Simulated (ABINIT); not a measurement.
# A GW chain in ABINIT: P2Ru (Pnnm), part 2 of 3

Aim: the G0W0 gap of P2Ru (Pnnm) on LDA, step by step.

ABINIT 10.8.3; LDA and many-body steps on it, plane waves. Known limits of the many-body steps: not at the basis limit; no spin polarisation; d states lean on the start; no spin-orbit coupling; coarse k mesh.

So far. Step 2 (Ground state): The gap is indirect, with the least direct gap 0.49 eV higher.

## Step 3: Bands along the symmetry lines

Level of this step: DFT, LDA, plane waves, norm-conserving pseudopotentials (ABINIT).

The cheap functional maps the bands first; the places of the edges decide which points the dearer methods must see.

Input file run.abi:

```
acell 3*1.0 Angstrom
rprim 
  5.116900000000 0.000000000000 0.000000000000
  0.000000000000 5.891500000000 0.000000000000
  0.000000000000 0.000000000000 2.870900000000
ntypat 2
znucl 15 44
natom 6
typat 1 1 1 1 2 2
xred 
  0.161700000000 0.372700000000 0.000000000000
  0.838300000000 0.627300000000 0.000000000000
  0.661700000000 0.127300000000 0.500000000000
  0.338300000000 0.872700000000 0.500000000000
  0.000000000000 -0.000000000000 0.000000000000
  0.500000000000 0.500000000000 0.500000000000
pp_dirpath "pseudos"
pseudos "P.upf, Ru.upf"
ecut 40
iscf -2
irdden 1
kptopt 0
nkpt 100
kpt 
  0.00000000 0.00000000 0.00000000
  0.06250000 0.00000000 0.00000000
  0.12500000 0.00000000 0.00000000
  0.18750000 0.00000000 0.00000000
  0.25000000 0.00000000 0.00000000
  0.31250000 0.00000000 0.00000000
  0.37500000 0.00000000 0.00000000
  0.43750000 0.00000000 0.00000000
  0.50000000 0.00000000 0.00000000
  0.50000000 0.06250000 0.00000000
  0.50000000 0.12500000 0.00000000
  0.50000000 0.18750000 0.00000000
  0.50000000 0.25000000 0.00000000
  0.50000000 0.31250000 0.00000000
  0.50000000 0.37500000 0.00000000
  0.50000000 0.43750000 0.00000000
  0.50000000 0.50000000 0.00000000
  0.43750000 0.50000000 0.00000000
  0.37500000 0.50000000 0.00000000
  0.31250000 0.50000000 0.00000000
  0.25000000 0.50000000 0.00000000
  0.18750000 0.50000000 0.00000000
  0.12500000 0.50000000 0.00000000
  0.06250000 0.50000000 0.00000000
  0.00000000 0.50000000 0.00000000
  0.00000000 0.43750000 0.00000000
  0.00000000 0.37500000 0.00000000
  0.00000000 0.31250000 0.00000000
  0.00000000 0.25000000 0.00000000
  0.00000000 0.18750000 0.00000000
  0.00000000 0.12500000 0.00000000
  0.00000000 0.06250000 0.00000000
  0.00000000 0.00000000 0.00000000
  0.00000000 0.00000000 0.06250000
  0.00000000 0.00000000 0.12500000
  0.00000000 0.00000000 0.18750000
  0.00000000 0.00000000 0.25000000
  0.00000000 0.00000000 0.31250000
  0.00000000 0.00000000 0.37500000
  0.00000000 0.00000000 0.43750000
  0.00000000 0.00000000 0.50000000
  0.06250000 0.00000000 0.50000000
  0.12500000 0.00000000 0.50000000
  0.18750000 0.00000000 0.50000000
  0.25000000 0.00000000 0.50000000
  0.31250000 0.00000000 0.50000000
  0.37500000 0.00000000 0.50000000
  0.43750000 0.00000000 0.50000000
  0.50000000 0.00000000 0.50000000
  0.50000000 0.06250000 0.50000000
  0.50000000 0.12500000 0.50000000
  0.50000000 0.18750000 0.50000000
  0.50000000 0.25000000 0.50000000
  0.50000000 0.31250000 0.50000000
  0.50000000 0.37500000 0.50000000
  0.50000000 0.43750000 0.50000000
  0.50000000 0.50000000 0.50000000
  0.43750000 0.50000000 0.50000000
  0.37500000 0.50000000 0.50000000
  0.31250000 0.50000000 0.50000000
  0.25000000 0.50000000 0.50000000
  0.18750000 0.50000000 0.50000000
  0.12500000 0.50000000 0.50000000
  0.06250000 0.50000000 0.50000000
  0.00000000 0.50000000 0.50000000
  0.00000000 0.43750000 0.50000000
  0.00000000 0.37500000 0.50000000
  0.00000000 0.31250000 0.50000000
  0.00000000 0.25000000 0.50000000
  0.00000000 0.18750000 0.50000000
  0.00000000 0.12500000 0.50000000
  0.00000000 0.06250000 0.50000000
  0.00000000 0.00000000 0.50000000
  0.50000000 0.00000000 0.00000000
  0.50000000 0.00000000 0.06250000
  0.50000000 0.00000000 0.12500000
  0.50000000 0.00000000 0.18750000
  0.50000000 0.00000000 0.25000000
  0.50000000 0.00000000 0.31250000
  0.50000000 0.00000000 0.37500000
  0.50000000 0.00000000 0.43750000
  0.50000000 0.00000000 0.50000000
  0.00000000 0.50000000 0.00000000
  0.00000000 0.50000000 0.06250000
  0.00000000 0.50000000 0.12500000
  0.00000000 0.50000000 0.18750000
  0.00000000 0.50000000 0.25000000
  0.00000000 0.50000000 0.31250000
  0.00000000 0.50000000 0.37500000
  0.00000000 0.50000000 0.43750000
  0.00000000 0.50000000 0.50000000
  0.50000000 0.50000000 0.00000000
  0.50000000 0.50000000 0.06250000
  0.50000000 0.50000000 0.12500000
  0.50000000 0.50000000 0.18750000
  0.50000000 0.50000000 0.25000000
  0.50000000 0.50000000 0.31250000
  0.50000000 0.50000000 0.37500000
  0.50000000 0.50000000 0.43750000
  0.50000000 0.50000000 0.50000000
istwfk *1
nband 33
nbdbuf 2
tolwfr 1e-08
nstep 40
prtwf 0
prtvol 0
indata_prefix "in"
outdata_prefix "out"
tmpdata_prefix "tmp"
```

Started as:

```
OMP_NUM_THREADS=1 mpirun -n 4 abinit run.abi > log
```

Numbers of over 12 decimals in the logs are rounded to 6 here.

Output:

```text
.Version 10.8.3 of ABINIT. v10.8.2 released Aug 2026.

 Symmetries : space group Pn n m (# 58); Bravais oP (primitive ortho.)
[... echo of the input left out ...]
== DATASET  1 ==================================================================
-   mpi_nproc: 4, omp_nthreads: 1 (-1 if OMP is not activated)

--- !DatasetInfo
iteration_state: {dtset: 1, }
dimensions: {natom: 6, nkpt: 100, mband: 33, nsppol: 1, nspinor: 1, nspden: 1, mpw: 7104, }
cutoff_energies: {ecut:  40.0, pawecutdg:  -1.0, }
electrons: {nelect:   5.20000000E+01, charge:   0.00000000E+00, occopt:   1.00000000E+00, tsmear:   1.00000000E-02, }

 Real(R)+Recip(G) space primitive vectors, cartesian coordinates (Bohr,Bohr^-1):
 R(1)=  9.6695396  0.0000000  0.0000000  G(1)=  0.1034175  0.0000000  0.0000000
 R(2)=  0.0000000 11.1333215  0.0000000  G(2)=  0.0000000  0.0898205  0.0000000
 R(3)=  0.0000000  0.0000000  5.4252147  G(3)=  0.0000000  0.0000000  0.1843245
 Unit cell volume ucvol=  5.8404657E+02 bohr^3
 Angles (23,13,12)=  9.00000000E+01  9.00000000E+01  9.00000000E+01 degrees

 getcut: wavevector=  0.0000  0.0000  0.0000  ngfft=  60  64  32
         ecut(hartree)=     40.000   => boxcut(ratio)=   2.01911

--- Pseudopotential description ------------------------------------------------
- P Generated using ONCVPSP code by D. R. Hamann
- 15.00000   5.00000  180309                  znucl, zion, pspdat
12 -1012 2 -1 1298                            pspcod,pspxc,lmax,lloc,mmax
     nproj     2     2     2
  pspatm : epsatm=    7.03163270
         --- l  ekb(1:nproj) -->
             0    6.795192    1.078292
             1    3.452929    0.907117
             2   -3.024864   -0.802189
 pspatm: atomic psp has been read  and splines computed

- Ru Generated using ONCVPSP code by D. R. Hamann
- 44.00000  16.00000  180309                  znucl, zion, pspdat
12 -1012 2 -1 1548                            pspcod,pspxc,lmax,lloc,mmax
     nproj     2     2     2
  pspatm : epsatm=   20.30498890
         --- l  ekb(1:nproj) -->
[...]
pspatm: atomic psp has been read  and splines computed

--------------------------------------------------------------------------------

================================================================================
 prteigrs : about to open file out_EIG
 Non-SCF case, kpt    1 (  0.00000  0.00000  0.00000), residuals and eigenvalues=
  6.60E-09  4.13E-09  2.48E-09  3.40E-09  2.85E-09  5.12E-09  7.50E-09  3.22E-09
  2.61E-09  2.43E-09  2.78E-09  6.89E-09  8.22E-09  4.23E-09  5.06E-09  3.76E-09
  4.66E-09  4.73E-09  5.26E-09  8.21E-09  7.79E-09  6.46E-09  7.73E-09  7.27E-09
[...]
1.32E-04
 -2.2666E+00 -2.2666E+00 -1.1726E+00 -1.1724E+00 -1.1667E+00 -1.1667E+00
 -1.1609E+00 -1.1607E+00 -1.2940E-01 -5.9826E-02  2.9189E-02  5.0547E-02
  1.4242E-01  1.8296E-01  2.0205E-01  2.3405E-01  2.4857E-01  2.7797E-01
[...]
Non-SCF case, kpt  100 (  0.50000  0.50000  0.50000), residuals and eigenvalues=
[...]
2.5479E-01  2.5479E-01  3.1196E-01  3.1196E-01  3.2962E-01  3.2962E-01
  3.7525E-01  3.7525E-01  4.4271E-01  4.4271E-01  4.8544E-01  4.8544E-01
[...]
--- !ResultsGS
iteration_state: {dtset: 1, }
comment   : Summary of ground state results
lattice_vectors:
- [  9.6695396,   0.0000000,   0.0000000, ]
- [  0.0000000,  11.1333215,   0.0000000, ]
- [  0.0000000,   0.0000000,   5.4252147, ]
lattice_lengths: [   9.66954,   11.13332,    5.42521, ]
lattice_angles: [ 90.000,  90.000,  90.000, ] # degrees, (23, 13, 12)
lattice_volume:   5.8404657E+02
convergence: {deltae:  0.000E+00, res2:  0.000E+00, residm:  9.994E-09, diffor:  0.000E+00, }
etotal    :  -2.30240531E+02
entropy   :   0.00000000E+00
fermie    :   3.85960023E-01
cartesian_stress_tensor: null
pressure_GPa: null
xred      :
- [  1.6170E-01,   3.7270E-01,   0.0000E+00,  P]
- [  8.3830E-01,   6.2730E-01,   0.0000E+00,  P]
- [  6.6170E-01,   1.2730E-01,   5.0000E-01,  P]
- [  3.3830E-01,   8.7270E-01,   5.0000E-01,  P]
- [  0.0000E+00,   0.0000E+00,   0.0000E+00, Ru]
- [  5.0000E-01,   5.0000E-01,   5.0000E-01, Ru]
cartesian_forces: null
force_length_stats: {min: null, max: null, mean: null, }

 Integrated electronic density in atomic spheres:
 ------------------------------------------------
 Atom  Sphere_radius  Integrated_density
[...]
================================================================================

 ----iterations are completed or convergence reached----

 Mean square residual over all n,k,spin=   53.743E-10; max=  99.937E-10
 reduced coordinates (array xred) for    6 atoms
[...]
0.000000000000      0.000000000000      0.000000000000
       0.500000000000      0.500000000000      0.500000000000

 cartesian coordinates (angstrom) at end:
    1      0.827403     2.195762     0.000000
    2      4.289497     3.695738     0.000000
    3      3.385853     0.749988     1.435450
    4      1.731047     5.141512     1.435450
    5      0.000000     0.000000     0.000000
    6      2.558450     2.945750     1.435450
 length scales=  1.889726125908  1.889726125908  1.889726125908 bohr
              =  1.000000000000  1.000000000000  1.000000000000 angstroms
 prteigrs : about to open file out_EIG
 Eigenvalues (hartree) for nkpt= 100  k points:
 kpt#   1, nband= 33, wtk=  1.00000, kpt=  0.0000  0.0000  0.0000 (reduced coord)
[...]
kpt#   2, nband= 33, wtk=  1.00000, kpt=  0.0625  0.0000  0.0000 (reduced coord)
[...]
kpt#   3, nband= 33, wtk=  1.00000, kpt=  0.1250  0.0000  0.0000 (reduced coord)
[...]
kpt#  99, nband= 33, wtk=  1.00000, kpt=  0.5000  0.5000  0.4375 (reduced coord)
[...]
0.57530
 kpt# 100, nband= 33, wtk=  1.00000, kpt=  0.5000  0.5000  0.5000 (reduced coord)
[...]
0.23497    0.23497    0.25479    0.25479    0.31196    0.31196    0.32962    0.32962
   0.37525    0.37525    0.44271    0.44271    0.48544    0.48544    0.56193    0.56262
   0.58082

== END DATASET(S) ==============================================================
================================================================================

 -outvars: echo values of variables after computation  --------
            nband          33
             nkpt         100
          spgroup          58
 [... the other variables as echoed above ...]

 Calculation completed.
```

Wall time 2.2 min (4 MPI ranks of Arm Neoverse V1, shared host); peak memory 0.63 GiB.

Numbers from this step:

| Property | Result |
| --- | --- |
| gap | 0.4607 eV |
| k of the valence top | 0, 0.5, 0.5 |
| k of the conduction bottom | 0, 0, 0.25 |
| least direct gap | 1.239 eV |

The gap is 0.461 eV, as in the run before at this level.

Electronic bands along the path, in eV, zero at the top of the highest filled band:

| point | band 23 | band 24 | band 25 | band 26 | band 27 | band 28 | band 29 | band 30 |
| --- | --- | --- | --- | --- | --- | --- | --- | --- |
| Γ | -1.21 | -0.83 | -0.53 | -0.27 | 1.57 | 3.08 | 3.45 | 3.96 |
| halfway | -1.00 | -0.87 | -0.59 | -0.35 | 2.28 | 3.11 | 3.62 | 4.32 |
| X | -1.05 | -1.05 | -0.51 | -0.51 | 3.81 | 3.81 | 3.86 | 3.86 |
| halfway | -1.04 | -1.04 | -0.45 | -0.45 | 3.24 | 3.24 | 3.96 | 3.96 |
| S | -0.50 | -0.50 | -0.40 | -0.40 | 2.62 | 2.62 | 4.11 | 4.11 |
| halfway | -0.98 | -0.98 | -0.49 | -0.49 | 2.92 | 2.92 | 3.20 | 3.20 |
| Y | -0.62 | -0.62 | -0.62 | -0.62 | 2.77 | 2.77 | 3.07 | 3.07 |
| halfway | -1.13 | -0.82 | -0.59 | -0.44 | 2.00 | 3.10 | 3.24 | 3.58 |
| Γ | -1.21 | -0.83 | -0.53 | -0.27 | 1.57 | 3.08 | 3.45 | 3.96 |
| halfway | -1.37 | -1.31 | -1.06 | -0.88 | 0.46 | 0.80 | 3.12 | 3.19 |
| Z | -1.08 | -1.08 | -0.90 | -0.90 | 1.16 | 1.16 | 3.03 | 3.03 |
| halfway | -1.66 | -1.66 | -1.11 | -1.11 | 1.68 | 1.68 | 3.06 | 3.06 |
| U | -2.07 | -2.07 | -1.24 | -1.24 | 2.04 | 2.04 | 3.32 | 3.32 |
| halfway | -1.58 | -1.58 | -0.72 | -0.72 | 1.84 | 1.84 | 2.93 | 2.93 |
| R | -1.53 | -1.53 | -0.29 | -0.29 | 1.54 | 1.54 | 2.71 | 2.71 |
| halfway | -1.56 | -1.56 | -0.53 | -0.53 | 1.43 | 1.43 | 2.66 | 2.66 |
| T | -1.95 | -1.95 | 0.00 | 0.00 | 1.34 | 1.34 | 1.92 | 1.92 |
| halfway | -1.35 | -1.35 | -1.04 | -1.04 | 1.26 | 1.26 | 2.63 | 2.63 |
| Z | -1.08 | -1.08 | -0.90 | -0.90 | 1.16 | 1.16 | 3.03 | 3.03 |
| jump to X | -1.05 | -1.05 | -0.51 | -0.51 | 3.81 | 3.81 | 3.86 | 3.86 |
| halfway | -1.54 | -1.54 | -1.21 | -1.21 | 1.86 | 1.86 | 2.91 | 2.91 |
| U | -2.07 | -2.07 | -1.24 | -1.24 | 2.04 | 2.04 | 3.32 | 3.32 |
| jump to Y | -0.62 | -0.62 | -0.62 | -0.62 | 2.77 | 2.77 | 3.07 | 3.07 |
| halfway | -1.47 | -1.47 | -0.25 | -0.25 | 1.11 | 1.11 | 3.36 | 3.36 |
| T | -1.95 | -1.95 | 0.00 | 0.00 | 1.34 | 1.34 | 1.92 | 1.92 |
| jump to S | -0.50 | -0.50 | -0.40 | -0.40 | 2.62 | 2.62 | 4.11 | 4.11 |

## Step 4: Empty states on the mesh, 2×2×4 mesh, 143 bands

The sums over transitions need many empty states on a uniform mesh; this step solves for them.

Input file run.abi:

```
acell 3*1.0 Angstrom
rprim 
  5.116900000000 0.000000000000 0.000000000000
  0.000000000000 5.891500000000 0.000000000000
  0.000000000000 0.000000000000 2.870900000000
ntypat 2
znucl 15 44
natom 6
typat 1 1 1 1 2 2
xred 
  0.161700000000 0.372700000000 0.000000000000
  0.838300000000 0.627300000000 0.000000000000
  0.661700000000 0.127300000000 0.500000000000
  0.338300000000 0.872700000000 0.500000000000
  0.000000000000 -0.000000000000 0.000000000000
  0.500000000000 0.500000000000 0.500000000000
pp_dirpath "pseudos"
pseudos "P.upf, Ru.upf"
ecut 40
ngkpt 2 2 4
nshiftk 1
shiftk 0 0 0
kptopt 1
chksymbreak 0
iscf -2
irdden 1
istwfk *1
nband 143
nbdbuf 12
tolwfr 1e-09
nstep 60
prtvol 0
indata_prefix "in"
outdata_prefix "out"
tmpdata_prefix "tmp"
```

Output:

```text
.Version 10.8.3 of ABINIT. v10.8.2 released Aug 2026.

 Symmetries : space group Pn n m (# 58); Bravais oP (primitive ortho.)
[... echo of the input left out ...]
== DATASET  1 ==================================================================
-   mpi_nproc: 4, omp_nthreads: 1 (-1 if OMP is not activated)

--- !DatasetInfo
iteration_state: {dtset: 1, }
dimensions: {natom: 6, nkpt: 12, mband: 143, nsppol: 1, nspinor: 1, nspden: 1, mpw: 7104, }
cutoff_energies: {ecut:  40.0, pawecutdg:  -1.0, }
electrons: {nelect:   5.20000000E+01, charge:   0.00000000E+00, occopt:   1.00000000E+00, tsmear:   1.00000000E-02, }

 Real(R)+Recip(G) space primitive vectors, cartesian coordinates (Bohr,Bohr^-1):
 R(1)=  9.6695396  0.0000000  0.0000000  G(1)=  0.1034175  0.0000000  0.0000000
 R(2)=  0.0000000 11.1333215  0.0000000  G(2)=  0.0000000  0.0898205  0.0000000
 R(3)=  0.0000000  0.0000000  5.4252147  G(3)=  0.0000000  0.0000000  0.1843245
 Unit cell volume ucvol=  5.8404657E+02 bohr^3
 Angles (23,13,12)=  9.00000000E+01  9.00000000E+01  9.00000000E+01 degrees

 getcut: wavevector=  0.0000  0.0000  0.0000  ngfft=  60  64  32
         ecut(hartree)=     40.000   => boxcut(ratio)=   2.01911

--- Pseudopotential description ------------------------------------------------
- P Generated using ONCVPSP code by D. R. Hamann
- 15.00000   5.00000  180309                  znucl, zion, pspdat
12 -1012 2 -1 1298                            pspcod,pspxc,lmax,lloc,mmax
     nproj     2     2     2
  pspatm : epsatm=    7.03163270
         --- l  ekb(1:nproj) -->
             0    6.795192    1.078292
             1    3.452929    0.907117
             2   -3.024864   -0.802189
 pspatm: atomic psp has been read  and splines computed

- Ru Generated using ONCVPSP code by D. R. Hamann
- 44.00000  16.00000  180309                  znucl, zion, pspdat
12 -1012 2 -1 1548                            pspcod,pspxc,lmax,lloc,mmax
     nproj     2     2     2
  pspatm : epsatm=   20.30498890
         --- l  ekb(1:nproj) -->
[...]
pspatm: atomic psp has been read  and splines computed

--------------------------------------------------------------------------------

================================================================================
 prteigrs : about to open file out_EIG
 Non-SCF case, kpt    1 (  0.00000  0.00000  0.00000), residuals and eigenvalues=
  7.38E-10  6.03E-10  7.36E-10  9.93E-10  5.29E-10  3.93E-10  6.15E-10  8.97E-10
  3.54E-10  3.12E-10  1.85E-10  2.67E-10  5.36E-10  7.49E-10  4.62E-10  4.29E-10
  5.67E-10  2.53E-10  4.30E-10  6.73E-10  2.58E-10  3.04E-10  4.21E-10  3.49E-10
[...]
5.52E-09  2.28E-07  2.01E-05  4.29E-05  3.27E-05  3.19E-05  1.63E-03
 -2.2666E+00 -2.2666E+00 -1.1726E+00 -1.1724E+00 -1.1667E+00 -1.1667E+00
 -1.1609E+00 -1.1607E+00 -1.2940E-01 -5.9826E-02  2.9189E-02  5.0547E-02
  1.4242E-01  1.8296E-01  2.0205E-01  2.3405E-01  2.4857E-01  2.7797E-01
[...]
2.3098E+00  2.3119E+00  2.3420E+00  2.3516E+00  2.3623E+00  2.3818E+00
  2.3924E+00  2.4226E+00  2.4266E+00  2.4309E+00  2.4355E+00  2.4488E+00
  2.4865E+00  2.4904E+00  2.5191E+00  2.5382E+00  2.5461E+00
 prteigrs : prtvol=0 or 1, do not print more k-points.

--- !ResultsGS
iteration_state: {dtset: 1, }
comment   : Summary of ground state results
lattice_vectors:
- [  9.6695396,   0.0000000,   0.0000000, ]
- [  0.0000000,  11.1333215,   0.0000000, ]
- [  0.0000000,   0.0000000,   5.4252147, ]
lattice_lengths: [   9.66954,   11.13332,    5.42521, ]
lattice_angles: [ 90.000,  90.000,  90.000, ] # degrees, (23, 13, 12)
lattice_volume:   5.8404657E+02
convergence: {deltae:  0.000E+00, res2:  0.000E+00, residm:  9.979E-10, diffor:  0.000E+00, }
etotal    :  -2.30240531E+02
entropy   :   0.00000000E+00
fermie    :   3.85960023E-01
cartesian_stress_tensor: null
pressure_GPa: null
xred      :
- [  1.6170E-01,   3.7270E-01,   0.0000E+00,  P]
- [  8.3830E-01,   6.2730E-01,   0.0000E+00,  P]
- [  6.6170E-01,   1.2730E-01,   5.0000E-01,  P]
- [  3.3830E-01,   8.7270E-01,   5.0000E-01,  P]
- [  0.0000E+00,   0.0000E+00,   0.0000E+00, Ru]
- [  5.0000E-01,   5.0000E-01,   5.0000E-01, Ru]
cartesian_forces: null
force_length_stats: {min: null, max: null, mean: null, }

 Integrated electronic density in atomic spheres:
 ------------------------------------------------
 Atom  Sphere_radius  Integrated_density
[...]
================================================================================

 ----iterations are completed or convergence reached----

 Mean square residual over all n,k,spin=   50.385E-11; max=  99.789E-11
 reduced coordinates (array xred) for    6 atoms
[...]
0.000000000000      0.000000000000      0.000000000000
       0.500000000000      0.500000000000      0.500000000000

 cartesian coordinates (angstrom) at end:
    1      0.827403     2.195762     0.000000
    2      4.289497     3.695738     0.000000
    3      3.385853     0.749988     1.435450
    4      1.731047     5.141512     1.435450
    5      0.000000     0.000000     0.000000
    6      2.558450     2.945750     1.435450
 length scales=  1.889726125908  1.889726125908  1.889726125908 bohr
              =  1.000000000000  1.000000000000  1.000000000000 angstroms
 prteigrs : about to open file out_EIG
 Eigenvalues (hartree) for nkpt=  12  k points:
 kpt#   1, nband=143, wtk=  0.06250, kpt=  0.0000  0.0000  0.0000 (reduced coord)
[...]
2.18327    2.19923    2.23700    2.25696    2.28830    2.28839    2.30975    2.31190
   2.34199    2.35157    2.36227    2.38180    2.39241    2.42258    2.42657    2.43087
   2.43553    2.44881    2.48646    2.49036    2.51915    2.53824    2.54613
 prteigrs : prtvol=0 or 1, do not print more k-points.

== END DATASET(S) ==============================================================
================================================================================

 -outvars: echo values of variables after computation  --------
            nband         143
             nkpt          12
          spgroup          58
 [... the other variables as echoed above ...]

 Calculation completed.
```

Wall time 2 min (4 MPI ranks); peak memory 0.51 GiB.

This step gave:

| Item | Value |
| --- | --- |
| gap | 0.4607 eV |
| k of the valence top | 0, 0.5, 0.5 |
| k of the conduction bottom | 0, 0, 0.25 |
| least direct gap | 1.336 eV |
| k points computed | 12 |
| lowest point of the top converged band, above the valence top | 51.8910 eV |

On this mesh the gap is 0.461 eV.

[end of part 2 of 3]

[Paths, hosts, dates, memory and timing lines, banners, echoed tables and standing remarks are left out of the program output.]

[Logs are printed without paths, hosts, clocks, repeated set-up lines and the standing remarks that a program may print on its own settings, such as how far it seeks lower states.]

[Runs of the session that timed out or met a known fault of the program may be left out.]

[Hosts, paths, dates, database ids (printed as entryN), source tags and the programs' standing remarks are cut or masked in the printed files.]

[G0W0 gaps are taken among the corrected bands and points alone; a level outside them can change the order at an edge.]

[Where the unnamed code stands beside ABINIT at settings called matched, ABINIT's density can come from a denser mesh and the files from another edition; pairs whose starting gaps differed by over 0.03 eV were left out, so agreement reads better than it is.]
